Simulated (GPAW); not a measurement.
```
LiBr (P6_3mc): one start, several treatments of the self-energy
1.0
     4.13987    0.00000    0.00000
    -2.06994    3.58523    0.00000
     0.00000    0.00000    6.69329
Li Br
2 2
Direct
  0.66667 0.33333 0.87688
  0.33333 0.66667 0.37688
  0.66667 0.33333 0.49812
  0.33333 0.66667 0.99812
# method: DFT, LDA, plane waves, PAW (and 3 further levels or steps)
# program: GPAW 26.7.0
# settings of one run: cutoff 600 eV, GPAW PAW setups 1.2.1 data release, 3×3×2 k-mesh, nbands 344
# cost: 6 runs, 3.3 min in all on 4 MPI ranks of Arm Neoverse V2, shared host (the runs of this entry)
# notes: The cell and positions are those that the Materials Project relaxed with its own functionals (PBE, PBE+U or r2SCAN), kept fixed. This is not the form that LiBr usually takes at ambient conditions. Limits: no spin-orbit coupling. Bands and cutoff are finite, so the gap is not at the basis limit. The miss can reach some tenths of an eV and take either sign; the mesh is an error of its own. The 3×3×2 mesh is coarse for this cell, which bears on the long-range parts of exchange and screening.
# G0W0, Godby-Needs plasmon pole: 7.071 eV
# one-shot HSE06: 6.027 eV
# G0W0, extrapolated in the cutoff: 7.401 eV
# one-shot PBE0: 6.839 eV
# G0W0, full frequency, Hilbert transform: 7.099 eV
# known limits: not at the basis limit; no spin-orbit coupling; coarse k mesh
```

[Paths, hosts, dates, memory and timing lines, banners, echoed tables and standing remarks are left out of the program output.]

[Logs are printed without paths, hosts, clocks, repeated set-up lines and the standing remarks that a program may print on its own settings, such as how far it seeks lower states.]

[Runs of the session that timed out or met a known fault of the program may be left out.]

[Hosts, paths, dates, database ids (printed as entryN), source tags and the programs' standing remarks are cut or masked in the printed files.]
